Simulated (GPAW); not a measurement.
## BaO: accuracy against cost in an optics calculation

Aim: the cheapest settings that give the static response of BaO within 1 % of the best run.

Main program and level: GPAW 26.7.0; DFT, PBE, plane-wave PAW (GPAW data sets), scalar-relativistic, RPA, optical limit.

This is a report of a sequence of runs, with most program output left out.

The database entry behind the starting cell differs from later determinations by our own check (about 0.7 % short), so it need not match the best structure at ambient conditions.

### Step 1. The structure

It takes space group Fm-3m (No. 225, cubic). The conventional cell has a = 5.500 Å, b = 5.500 Å, c = 5.500 Å, α = 90.00°, β = 90.00°, γ = 90.00°. Nearest to Ba lie 6 O at 2.75 Å. Nearest to O lie 6 Ba at 2.75 Å. Farther neighbours and most contacts between anions are not listed.

### Step 2. Ground state

First the ground state: is it a metal or has it a gap?

gs.py

```python
from ase import Atoms
from ase.dft.bandgap import bandgap
from gpaw import GPAW, PW, FermiDirac

atoms = Atoms(['Ba', 'O'],
              cell=[[0.000000000000, 2.750000000000, 2.750000000000],
                    [2.750000000000, 0.000000000000, 2.750000000000],
                    [2.750000000000, 2.750000000000, 0.000000000000]],
              scaled_positions=[[0.000000000000, 0.000000000000, 0.000000000000],
                                [0.500000000000, 0.500000000000, 0.500000000000]],
              pbc=[True, True, True])
atoms.calc = GPAW(mode=PW(500), xc='PBE', kpts={'size': (7, 7, 7), 'gamma': True},
                  occupations=FermiDirac(0.05), maxiter=150, txt='gs.txt')
print('energy (eV)', atoms.get_potential_energy())
print('Fermi level (eV)', atoms.calc.get_fermi_level())
print('valence electrons', atoms.calc.get_number_of_electrons())
print('gap (eV)', bandgap(atoms.calc, output=None)[0])
print('direct gap (eV)', bandgap(atoms.calc, direct=True, output=None)[0])
atoms.calc.write('gs.gpw')
```

Command:

```bash
> OMP_NUM_THREADS=1 python gs.py
```

It took 6.7 s on 1 thread of Arm Neoverse V1, shared host; peak memory 0.13 GiB.

There is a gap, 2.07 eV on this mesh (points off the mesh can give less), so no carriers' term is needed.

### Step 3. Bands for the response

At the fixed density, many empty bands are solved on the mesh of the response, since the spectrum sums over them.

nscf.py

```python
from ase.dft.bandgap import bandgap
from gpaw import GPAW, FermiDirac

calc = GPAW('gs.gpw').fixed_density(kpts={'size': (11, 11, 11), 'gamma': True}, nbands=48, convergence={'bands': 42},
                                    occupations=FermiDirac(0.001), txt='nscf.txt')
print('gap (eV)', bandgap(calc, output=None)[0])
print('direct gap (eV)', bandgap(calc, direct=True, output=None)[0])
print('top band over the Fermi level (eV)', min(calc.get_eigenvalues(kpt=k)[41] for k in range(len(calc.get_ibz_k_points()))) - calc.get_fermi_level())
calc.write('full.gpw', mode='all')
```

Command:

```bash
> OMP_NUM_THREADS=1 python nscf.py
```

Run time: 86 s. Hardware: 1 thread; peak memory 0.2 GiB.

### Step 4. Dielectric function, RPA

Transitions between filled and empty bands, summed over the zone, give the optical response, so mesh, band count and broadening shape it.

The induced potential is part of this response.

df.py

```python
from gpaw.response.df import DielectricFunction

df = DielectricFunction('full.gpw', frequencies={'type': 'nonlinear', 'domega0': 0.03, 'omega2': 8},
                        ecut=60,
                        eta=0.15,
                        nbands=42,
                        txt='df.txt')
for direction in ['x']:
    df.get_dielectric_function(xc='RPA', direction=direction, filename=f'df_{direction}.csv')
```

Command:

```bash
> OMP_NUM_THREADS=1 python df.py
```

Wall time 13 s (1 thread); peak memory 0.3 GiB.

Values under the direct gap are tails of Lorentzian lines. Im ε, E ∥ x against photon energy; read off at these points:

```
photon energy (eV)  Im ε, E ∥ x
              0.00            0
              0.50       0.0131
              1.00       0.0298
              1.50       0.0600
              2.00        0.199
              2.50        0.776
              3.00        0.860
              3.50        0.806
              4.00         1.21
              4.50         1.61
              5.00         1.78
              5.50         2.08
              6.00         3.01
              6.50         4.23
              6.66         4.68
              7.00         4.11
              7.50         5.46
              7.61         5.81
              8.00         5.33
              8.50         4.34
              9.00         3.54
              9.50         2.93
             10.00         2.19
             10.50         1.41
             11.00        0.991
             11.50        0.669
             12.00        0.969
             12.50         1.26
             13.00         1.22
             13.17         1.51
             13.50         1.22
             14.00         1.18
             14.50         1.17
```

### Step 5. K-mesh of the sum at mesh points

A plain sum over mesh points converges slowly, because sharp features of the joint density of states are sampled at few places.

Changes to df.py since step 4:

```diff
@@ -5,3 +5,3 @@
                         eta=0.15,
-                        nbands=42,
+                        nbands=30,
                         txt='df.txt')
```

Each run of this series follows a band step on its own mesh, and only the first axis is run.

```
k-mesh of the sum at mesh points  electronic dielectric constant ε∞, mean over x, y and z (by symmetry where fewer were run)  against the last (%)  curve against the last (%)  time  memory (GiB)
                           4×4×4                                                                                       4.259                 +4.52                        29.4  13 s          0.29
                           6×6×6                                                                                       4.086                 +0.27                        15.0  21 s          0.29
                           8×8×8                                                                                       4.069                 -0.15                        11.3  35 s          0.29
                        11×11×11                                                                                       4.075                 +0.00                         0.0  98 s           0.3
```

The curve's departure is the area between Im ε of a run and of the last, over the area under the last, as far as both reach. Times are for 1 thread of Arm Neoverse V1, shared host, the bands' step included.

The Im ε has structure finer than the step of the table below, so its rows give means over 0.5 eV, whole bins alone (the curve runs from 0 to 15.0 eV). Peaks (eV: height): 4×4×4 3.34: 2.08, 4.52: 2.09, 5.77: 5.54, 7.73: 6.71, 8.27: 5.90, 10.81: 2.00, 13.69: 3.09; 8×8×8 6.71: 5.24, 7.61: 6.95, 8.21: 5.36, 12.50: 1.69; 11×11×11 6.66: 4.68, 7.61: 5.82, 13.17: 1.51.

The runs together. Table of Im ε by photon energy; means over each step:

```
photon energy (eV)   4×4×4   8×8×8  11×11×11
               0.5  0.0203  0.0135    0.0132
               1.0  0.0522  0.0310    0.0303
               1.5   0.155  0.0669    0.0626
               2.0    1.12   0.262     0.224
               2.5   0.485   0.599     0.694
               3.0   0.590   0.800     0.823
               3.5    1.28    1.07     0.855
               4.0    1.23   0.956      1.11
               4.5    1.71    1.46      1.47
               5.0    1.13    1.93      1.85
               5.5    2.49    2.28      2.21
               6.0    4.69    3.05      3.12
               6.5    3.17    4.16      4.28
               7.0    4.29    4.34      4.21
               7.5    5.61    5.50      5.29
               8.0    5.06    4.82      5.06
               8.5    4.83    4.07      4.13
               9.0    2.98    3.43      3.55
               9.5    2.53    3.17      2.92
              10.0    1.68    2.08      2.13
              10.5    1.10    1.41      1.37
              11.0    1.57   0.920     0.953
              11.5   0.520   0.633     0.698
              12.0    1.27   0.969      1.00
              12.5   0.963    1.44      1.21
              13.0   0.801    1.03      1.23
              13.5    1.94    1.38      1.24
              14.0    1.62    1.12      1.17
              14.5    1.33    1.23      1.17
```

From 6×6×6 on, the result stays within 1 % of the last run, at 22 % of its time. The curve still moves by 11 % between the last two runs.

### Step 6. Number of bands

Each empty band adds transitions at higher energy and a little to the static response.

Changes to df.py since step 5:

```diff
@@ -5,3 +5,3 @@
                         eta=0.15,
-                        nbands=30,
+                        nbands=11,
                         txt='df.txt')
```

The other runs of the series differ from it in this setting alone.

```
number of bands  electronic dielectric constant ε∞, mean over x, y and z (by symmetry where fewer were run)  against the last (%)  time  memory (GiB)
       11 bands                                                                                        3.11                -23.67  90 s          0.28
       13 bands                                                                                       3.753                 -7.89  91 s          0.28
       18 bands                                                                                       4.018                 -1.39  92 s          0.29
       28 bands                                                                                       4.063                 -0.28  94 s          0.29
       42 bands                                                                                       4.075                 +0.00  98 s           0.3
```

Times are for 1 thread of Arm Neoverse V1, shared host, the bands' step included.

The runs together. Table of Im ε by photon energy; read off at these points:

```
photon energy (eV)  11 bands  18 bands  42 bands
              0.00         0         0         0
              0.20   0.00466   0.00514   0.00508
              0.40   0.00951    0.0105    0.0103
              0.60    0.0148    0.0162    0.0160
              0.80    0.0207    0.0226    0.0223
              1.00    0.0277    0.0302    0.0298
              1.20    0.0367    0.0396    0.0391
              1.40    0.0488    0.0523    0.0517
              1.60    0.0675    0.0716    0.0707
              1.80     0.102     0.107     0.106
              2.00     0.195     0.201     0.199
              2.20     0.374     0.381     0.377
              2.40     0.581     0.590     0.583
              2.60     0.892     0.900     0.887
              2.80     0.669     0.675     0.664
              3.00     0.867     0.873     0.860
              3.20     0.944     0.947     0.930
              3.40     0.893     0.894     0.876
              3.60     0.807     0.809     0.792
              3.80      1.09      1.09      1.07
              3.94      1.28      1.27      1.24
              4.00      1.24      1.23      1.21
              4.20      1.01      1.01     0.988
              4.40      1.29      1.29      1.27
              4.60      1.78      1.77      1.75
              4.80      1.61      1.59      1.56
              5.00      1.82      1.81      1.78
```

From 28 bands on, the result stays within 1 % of the last run, at 96 % of its time.

### Step 7. Local-field cutoff

This series holds local fields. The dielectric matrix grows with this cutoff, and its cost grows faster.

df.py

```python
from gpaw.response.df import DielectricFunction

df = DielectricFunction('full.gpw', frequencies={'type': 'nonlinear', 'domega0': 0.03, 'omega2': 8},
                        ecut=10,
                        eta=0.15,
                        nbands=42,
                        txt='df.txt')
for direction in ['x']:
    df.get_dielectric_function(xc='RPA', direction=direction, filename=f'df_{direction}.csv')
```

The other runs of the series differ from it in this setting alone.

```
local-field cutoff  electronic dielectric constant ε∞, mean over x, y and z (by symmetry where fewer were run)  against the last (%)  main peak (eV)  curve against the last (%)     time  memory (GiB)
             10 eV                                                                                       4.484                +11.07            7.60                        17.5     97 s          0.22
             20 eV                                                                                       4.104                 +1.66            7.62                         4.1     97 s          0.23
             40 eV                                                                                       4.091                 +1.35            7.61                         5.6     97 s          0.24
             60 eV                                                                                       4.075                 +0.93            7.63                         3.6     98 s           0.3
            100 eV                                                                                       4.044                 +0.18            7.89                         0.6  1.7 min          0.51
            150 eV                                                                                       4.037                 +0.00            7.89                         0.0  1.8 min          0.88
```

Times are for 1 thread of Arm Neoverse V1, shared host, the bands' step included.

The runs together. Table of Im ε by photon energy; read off at these points:

```
photon energy (eV)   10 eV   60 eV  150 eV
              0.00       0       0       0
              0.50  0.0145  0.0131  0.0129
              1.00  0.0329  0.0298  0.0294
              1.50  0.0662  0.0600  0.0593
              2.00   0.218   0.199   0.198
              2.50   0.857   0.776   0.774
              3.00   0.949   0.860   0.857
              3.50   0.887   0.806   0.802
              4.00    1.31    1.21    1.20
              4.50    1.79    1.61    1.56
              5.00    1.98    1.78    1.72
              5.50    2.30    2.08    1.99
              6.00    3.33    3.01    2.82
              6.50    4.70    4.23    3.89
              6.66    5.10    4.68    4.35
              7.00    4.53    4.11    3.85
              7.50    5.96    5.46    5.21
              7.61    6.23    5.81    5.68
              7.91    5.97    5.72    5.84
              8.00    5.52    5.33    5.54
              8.50    4.60    4.34    4.57
              9.00    3.86    3.54    3.67
              9.50    3.09    2.93    3.02
             10.00    2.27    2.19    2.25
             10.50    1.43    1.41    1.44
             11.00    1.04   0.991    1.01
             11.50   0.753   0.669   0.677
             12.00    1.08   0.969   0.965
             12.50    1.38    1.26    1.26
             13.00    1.63    1.22    1.21
             13.50    2.13    1.22    1.22
             14.00    2.34    1.18    1.17
             14.50    2.81    1.17    1.15
```

From 60 eV on, the result stays within 1 % of the last run, at 93 % of its time. The whole curve is within 5 % from 60 eV on. The first run holds no local fields at all, since the cutoff lies under the shortest reciprocal vector.

### Step 8. Outcome

| Item | Value |
| --- | --- |
| k-mesh of the sum at mesh points | 6×6×6 (4.086, 21 s) |
| number of bands | 28 bands (4.063, 94 s) |
| local-field cutoff | 60 eV (4.075, 98 s) |

In words: Settings that hold the static response within 1 %: number of bands: 28 bands; local-field cutoff: 60 eV; k-mesh of the sum at mesh points: 6×6×6. The static response is most sensitive to the number of bands, where the cheapest run is off by 23.7 %. For the whole curve within 5 %: local-field cutoff: 60 eV. Converging each setting alone doesn't prove that they hold together. Convergence concerns the numerics only. Excitons and phonon-assisted transitions are missing; PBE gaps are as a rule too small, which pulls the onset down and ε∞ up. Spin-orbit coupling is left out although heavy atoms are present. The sum runs over mesh points, so small or evenly spaced maxima can still be ripples of the mesh. In this version of GPAW the matrix elements of the optical limit are incomplete, which can lower ε − 1 by up to a tenth where first-row anions or d states rule, and shift it by more in d metals.

[Machine, clock and banner lines and Python warnings are left out of the logs.]

[Logs are printed without paths, hosts, clocks, repeated set-up lines and the standing remarks that a program may print on its own settings, such as how far it seeks lower states.]

[Hosts, paths, dates, database ids (printed as entryN), source tags and the programs' standing remarks are cut or masked in the printed files.]
